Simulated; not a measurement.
## How many bands does the GW gap of MgSiN2 (Pna2_1) need?

Aim: see how the G0W0 gap of MgSiN2 (Pna2_1) on LDA moves with empty bands and screening cutoff, and what each rung costs.

Calculated with an electronic-structure code; G0W0 on LDA, plane waves, PAW; PAW set soft_1.

This is a report of a sequence of runs, with most program output left out.

### 1. The starting structure

Symmetry: Pna2_1, No. 33, orthorhombic system. The conventional cell has a = 5.271 Å, b = 6.469 Å, c = 4.984 Å, α = 90.00°, β = 90.00°, γ = 90.00°. Mg has 4 N at 2.06 to 2.13 Å nearest. Si has 4 N at 1.73 to 1.77 Å nearest. Nearest to N lie 2 Si at 1.73 to 1.74 Å and 2 Mg at 2.06 to 2.07 Å. N has 2 Si at 1.76 to 1.77 Å and 2 Mg at 2.10 to 2.13 Å nearest. Farther neighbours and most contacts between anions are not listed.

Structure file:

```cif
data_structure
_symmetry_space_group_name_H-M 'P 1'
_symmetry_Int_Tables_number 1
_cell_length_a 5.2708
_cell_length_b 6.4692
_cell_length_c 4.9840
_cell_angle_alpha 90.000
_cell_angle_beta 90.000
_cell_angle_gamma 90.000
_cell_volume 169.94
loop_
_atom_site_label
_atom_site_type_symbol
_atom_site_fract_x
_atom_site_fract_y
_atom_site_fract_z
_atom_site_occupancy
Mg1 Mg 0.08448 0.62255 0.98660 1
Mg2 Mg 0.91552 0.37745 0.48660 1
Mg3 Mg 0.41552 0.12255 0.48660 1
Mg4 Mg 0.58448 0.87745 0.98660 1
Si5 Si 0.06930 0.12490 0.00000 1
Si6 Si 0.93070 0.87510 0.50000 1
Si7 Si 0.43070 0.62490 0.50000 1
Si8 Si 0.56930 0.37510 0.00000 1
N9 N 0.04855 0.09562 0.34720 1
N10 N 0.95145 0.90438 0.84720 1
N11 N 0.45145 0.59562 0.84720 1
N12 N 0.54855 0.40438 0.34720 1
N13 N 0.10859 0.65527 0.41020 1
N14 N 0.89141 0.34473 0.91020 1
N15 N 0.39141 0.15527 0.91020 1
N16 N 0.60859 0.84473 0.41020 1
```

The cell and positions come from the Crystallography Open Database and are kept as given unless a step says otherwise.

### 2. 153 empty bands, screening to 54 eV

G0W0 replaces the xc potential by the self-energy, built once from these orbitals. Only a window of levels is corrected, while the sums run over the empty bands that the input names. This step takes PAW set soft_1 files.

input.yaml reads:

```yaml
crystal:
  lattice:
    - [5.27078, 0.0, 0.0]
    - [0.0, 6.46916, 0.0]
    - [0.0, 0.0, 4.98401]
  atoms:
    - { symbol: Mg, position: [0.08448, 0.62255, 0.9866] }
    - { symbol: Mg, position: [0.91552, 0.37745, 0.4866] }
    - { symbol: Mg, position: [0.41552, 0.12255, 0.4866] }
    - { symbol: Mg, position: [0.58448, 0.87745, 0.9866] }
    - { symbol: Si, position: [0.0693, 0.1249, 0.0] }
    - { symbol: Si, position: [0.9307, 0.8751, 0.5] }
    - { symbol: Si, position: [0.4307, 0.6249, 0.5] }
    - { symbol: Si, position: [0.5693, 0.3751, 0.0] }
    - { symbol: "N", position: [0.04855, 0.09562, 0.3472] }
    - { symbol: "N", position: [0.95145, 0.90438, 0.8472] }
    - { symbol: "N", position: [0.45145, 0.59562, 0.8472] }
    - { symbol: "N", position: [0.54855, 0.40438, 0.3472] }
    - { symbol: "N", position: [0.10859, 0.65527, 0.4102] }
    - { symbol: "N", position: [0.89141, 0.34473, 0.9102] }
    - { symbol: "N", position: [0.39141, 0.15527, 0.9102] }
    - { symbol: "N", position: [0.60859, 0.84473, 0.4102] }
kpoints:
  mp_grid: { grid: [4, 2, 4] }
hamiltonian:
  xc: lda
  pseudopotentials: { kind: paw, paw: { folder: soft_1 }, xc_functional: pbe }
scf:
  occupations: { method: fixed }
gw:
  n_empty_bands: 153
  ecut_chi: 54
  qp_bands: [v4, c4]
  qp_kpoints: band_edges
  screening: { model: contour_deformation }
```

Started as:

```bash
> dft run input.yaml --threads 3 --pin off --max-ram 92160MiB --backend cuda --events-out ev --progress --plain --runs-dir out --devices 1 --max-vram 13GiB
```

Wall time 21 s (1 × NVIDIA H100 80GB HBM3 (shared by 6 runs) with 3 threads of AMD EPYC 7R13 (Zen 3), shared host); peak memory 1.4 GiB; 25 s of CPU time.

Numbers from this step:

- bands summed: 201
- RPA ε∞ on this mesh (eigenvalues): 4.279, 4.288, 4.339
- plane waves in the screening matrix: 141
- q-points in the mesh: 32
- G0W0 gap on the mesh: 5.385 eV
- k of the valence top: 0, -0.5, -0.5
- k of the conduction bottom: 0, 0, 0
- starting gap on the mesh: 4.128 eV
- Z at the valence top: 0.7879
- Z at the conduction bottom: 0.8238
- least direct G0W0 gap on the computed points: 5.844 eV

The gap on the mesh goes from 4.13 eV to 5.38 eV, a correction of +1.26 eV. Between the two edge states, bare exchange in place of the xc potential would open the gap by 8.64 eV, and correlation takes back 7.39 eV.

### 3. 433 empty bands, screening to 108 eV

Bands and screening cutoff are moved together, since each hides the error of the other.

input.yaml: that of step 2 with these lines changed.

```diff
@@ -30,4 +30,4 @@
 gw:
-  n_empty_bands: 153
-  ecut_chi: 54
+  n_empty_bands: 433
+  ecut_chi: 108
   qp_bands: [v4, c4]
```

Elapsed: 30 s, on 1 × NVIDIA H100 80GB HBM3 (shared by 6 runs) with 3 threads; peak memory 2.1 GiB; 36 s of CPU time.

This step gave:

```yaml
bands_summed: 481
rpa_eps_infinity_on_this_mesh_eigenvalues: 4.210, 4.221, 4.270
plane_waves_in_the_screening_matrix: 439
q_points_in_the_mesh: 32
g0w0_gap_on_the_mesh: 5.665 eV
k_of_the_valence_top: 0, -0.5, -0.5
k_of_the_conduction_bottom: 0, 0, 0
starting_gap_on_the_mesh: 4.128 eV
z_at_the_valence_top: 0.7804
z_at_the_conduction_bottom: 0.8176
least_direct_g0w0_gap_on_the_computed_points: 6.150 eV
```

Against the run with 4×2×4 mesh, 153 empty bands, screening to 54 eV, PAW set soft_1 files, the gap moves by +0.28 eV.

### 4. 931 empty bands, screening to 180 eV

input.yaml: that of step 3 with these lines changed.

```diff
@@ -30,4 +30,4 @@
 gw:
-  n_empty_bands: 433
-  ecut_chi: 108
+  n_empty_bands: 931
+  ecut_chi: 180.0
   qp_bands: [v4, c4]
```

It took 78 s on 1 × NVIDIA H100 80GB HBM3 (shared by 6 runs) with 3 threads; peak memory 4.2 GiB.

Numbers from this step:

| Item | Value |
| --- | --- |
| bands summed | 979 |
| RPA ε∞ on this mesh (eigenvalues) | 4.194, 4.203, 4.251 |
| plane waves in the screening matrix | 931 |
| G0W0 gap on the mesh | 5.775 eV |
| k of the valence top | 0, -0.5, -0.5 |
| k of the conduction bottom | 0, 0, 0 |
| starting gap on the mesh | 4.128 eV |
| least direct G0W0 gap on the computed points | 6.259 eV |

Against the run with 4×2×4 mesh, 433 empty bands, screening to 108 eV, PAW set soft_1 files, the gap moves by +0.11 eV.

### 5. Changing the k mesh: 2×2×2 mesh, 433 empty bands, screening to 108 eV, PAW set soft_1 files

A second mesh at equal bands and cutoff isolates the sampling error. Bands and cutoff differ from the step before, so it is read against an earlier run that matches them.

input.yaml: that of step 4 with these lines changed.

```diff
@@ -23,3 +23,3 @@
 kpoints:
-  mp_grid: { grid: [4, 2, 4] }
+  mp_grid: { grid: [2, 2, 2] }
 hamiltonian:
@@ -30,4 +30,4 @@
 gw:
-  n_empty_bands: 931
-  ecut_chi: 180.0
+  n_empty_bands: 433
+  ecut_chi: 108
   qp_bands: [v4, c4]
```

The job ended after 20 s (1 × NVIDIA H100 80GB HBM3 (shared by 6 runs) with 3 threads; peak memory 1.5 GiB).

This step gave:

```yaml
bands_summed: 481
rpa_eps_infinity_on_this_mesh_eigenvalues: 4.240, 4.310, 4.335
plane_waves_in_the_screening_matrix: 439
g0w0_gap_on_the_mesh: 5.672 eV
k_of_the_valence_top: 0, -0.5, -0.5
k_of_the_conduction_bottom: 0, 0, 0
starting_gap_on_the_mesh: 4.127 eV
least_direct_g0w0_gap_on_the_computed_points: 6.164 eV
```

Against the run with 4×2×4 mesh, 433 empty bands, screening to 108 eV, PAW set soft_1 files, the gap moves by +0.007 eV.

### 6. Changing the frequency model: 4×2×4 mesh, 931 empty bands, screening to 180 eV, plasmon pole, PAW set soft_1 files

A plasmon pole stands in for the full frequency dependence of the screening; this run shows what that costs in accuracy. Bands and cutoff differ from the step before, so it is read against an earlier run that matches them.

input.yaml: that of step 5 with these lines changed.

```diff
@@ -23,3 +23,3 @@
 kpoints:
-  mp_grid: { grid: [2, 2, 2] }
+  mp_grid: { grid: [4, 2, 4] }
 hamiltonian:
@@ -30,6 +30,6 @@
 gw:
-  n_empty_bands: 433
-  ecut_chi: 108
+  n_empty_bands: 931
+  ecut_chi: 180.0
   qp_bands: [v4, c4]
   qp_kpoints: band_edges
-  screening: { model: contour_deformation }
+  screening: { model: godby_needs }
```

Run time: 3.2 min. Hardware: 1 × NVIDIA H100 80GB HBM3 (shared by 6 runs) with 3 threads; peak memory 6.6 GiB; 6.9 min of CPU time.

This step gave:

- bands summed: 979
- plasmon-pole fit frequency: 27.91 eV
- RPA ε∞ on this mesh (eigenvalues): 4.194, 4.203, 4.251
- plane waves in the screening matrix: 931
- G0W0 gap on the mesh: 5.736 eV
- k of the valence top: 0, -0.5, -0.5
- k of the conduction bottom: 0, 0, 0
- starting gap on the mesh: 4.128 eV
- least direct G0W0 gap on the computed points: 6.227 eV

Against the run with 4×2×4 mesh, 931 empty bands, screening to 180 eV, PAW set soft_1 files, the gap moves by −0.04 eV.

### 7. Changing the files and raising the bands: 4×2×4 mesh, 1381 empty bands, screening to 234 eV, hard PAW files

Other atomic data (hard PAW) test the pseudisation: the cutoff goes from 420 to 870 eV, with the same valence electrons. Bands and screening cutoff change too, so the step is no clean test of the files.

This step: G0W0 on LDA, plane waves, PAW.

input.yaml: that of step 6 with these lines changed.

```diff
@@ -26,3 +26,3 @@
   xc: lda
-  pseudopotentials: { kind: paw, paw: { folder: soft_1 }, xc_functional: pbe }
+  pseudopotentials: { kind: paw, source: dft }
 scf:
@@ -30,6 +30,6 @@
 gw:
-  n_empty_bands: 931
-  ecut_chi: 180.0
+  n_empty_bands: 1381
+  ecut_chi: 234.0
   qp_bands: [v4, c4]
   qp_kpoints: band_edges
-  screening: { model: godby_needs }
+  screening: { model: contour_deformation }
```

Wall time 5.1 min (1 × NVIDIA H100 80GB HBM3 (shared by 6 runs) with 3 threads); peak memory 10 GiB.

Numbers from this step:

```
bands summed                                 : 1429
RPA ε∞ on this mesh (eigenvalues)            : 4.190, 4.198, 4.247
plane waves in the screening matrix          : 1393
G0W0 gap on the mesh                         : 5.836 eV
k of the valence top                         : 0, -0.5, -0.5
k of the conduction bottom                   : 0, 0, 0
starting gap on the mesh                     : 4.135 eV
least direct G0W0 gap on the computed points : 6.310 eV
```

Against the run with 4×2×4 mesh, 931 empty bands, screening to 180 eV, PAW set soft_1 files, the gap moves by +0.06 eV.

### 8. The runs together

Times are wall times on 1 × NVIDIA H100 80GB HBM3 (shared by 6 runs) with 3 threads of AMD EPYC 7R13 (Zen 3), shared host, good to a factor of about two.

| mesh | files | frequency | bands summed | cutoff (eV) | start (eV) | G0W0 (eV) | time | host memory (GiB) |
| --- | --- | --- | --- | --- | --- | --- | --- | --- |
| 4×2×4 | PAW set soft_1 | contour deformation | 201 | 54 | 4.128 | 5.385 | 21 s | 1.4 |
| 4×2×4 | PAW set soft_1 | contour deformation | 481 | 108 | 4.128 | 5.665 | 30 s | 2.1 |
| 4×2×4 | PAW set soft_1 | contour deformation | 979 | 180 | 4.128 | 5.775 | 78 s | 4.2 |
| 2×2×2 | PAW set soft_1 | contour deformation | 481 | 108 | 4.127 | 5.672 | 20 s | 1.5 |
| 4×2×4 | PAW set soft_1 | plasmon pole | 979 | 180 | 4.128 | 5.736 | 3.2 min | 6.6 |
| 4×2×4 | hard PAW | contour deformation | 1429 | 234 | 4.135 | 5.836 | 5.1 min | 10 |

How the two edges are built up, in eV (the quasiparticle level is the starting level plus Σx plus Σc less Vxc):

| run | edge | start | Σx | Σc | Vxc | Z | QP |
| --- | --- | --- | --- | --- | --- | --- | --- |
| 201 bands | valence top | 7.63 | -21.42 | 3.63 | -17.65 | 0.79 | 7.50 |
| 201 bands | conduction bottom | 11.76 | -9.50 | -3.75 | -14.37 | 0.82 | 12.88 |
| 481 bands | valence top | 7.63 | -21.42 | 3.18 | -17.65 | 0.78 | 7.04 |
| 481 bands | conduction bottom | 11.76 | -9.50 | -3.93 | -14.37 | 0.82 | 12.71 |
| 979 bands | valence top | 7.63 | -21.42 | 2.91 | -17.65 | 0.78 | 6.77 |
| 979 bands | conduction bottom | 11.76 | -9.50 | -4.09 | -14.37 | 0.82 | 12.54 |

### 9. What came out

| Property | Result |
| --- | --- |
| 201 bands, 54 eV | 5.385 eV |
| 481 bands, 108 eV | 5.665 eV |
| 979 bands, 180 eV | 5.775 eV |
| estimated limit in bands and cutoff | 5.88 eV |
| mesh and start | 4×2×4, LDA |

**Reading.** A line in one over the bands through the two highest rungs gives 5.88 eV, +0.11 eV from the top rung; the pair below gives 5.87 eV, in fair agreement. The rungs stand 0.50 eV (201 bands), 0.22 eV (481 bands) and 0.11 eV (979 bands) from it. From 201 to 979 bands the gap moves by +0.39 eV while the time grows 3.8-fold. Σc changes by −0.73 eV at the valence top and −0.34 eV at the conduction bottom, so the valence edge carries most of the change. On the 2×2×2 mesh in place of 4×2×4 the gap differs by +0.01 eV, of which −0.001 eV is already in the start. The plasmon-pole model gives −0.04 eV against contour deformation, 2 % of the correction, and saved no time in this program. With hard PAW files and 1429 bands the gap is 5.84 eV; the line for the PAW set soft_1 files gives 5.81 eV at that count, a difference of +0.03 eV that holds the line's own error too. The 4×2×4 mesh is coarse for this cell (its supercell is 13 Å along the shortest edge). The RPA ε∞ on it, from the LDA start, is 4.19, 4.20 and 4.25; such meshes misread the long-range screening, most where the gap is narrow.

[Paths, hosts, dates, memory and timing lines, banners, echoed tables and standing remarks are left out of the program output.]

[Logs are printed without paths, hosts, clocks, repeated set-up lines and the standing remarks that a program may print on its own settings, such as how far it seeks lower states.]

[Runs of the session that timed out or met a known fault of the program may be left out.]

[Cells called generated may have been cut or substituted from an entry of the Crystallography Open Database or the Materials Project.]

[Hosts, paths, dates, database ids (printed as entryN), source tags and the programs' standing remarks are cut or masked in the printed files.]
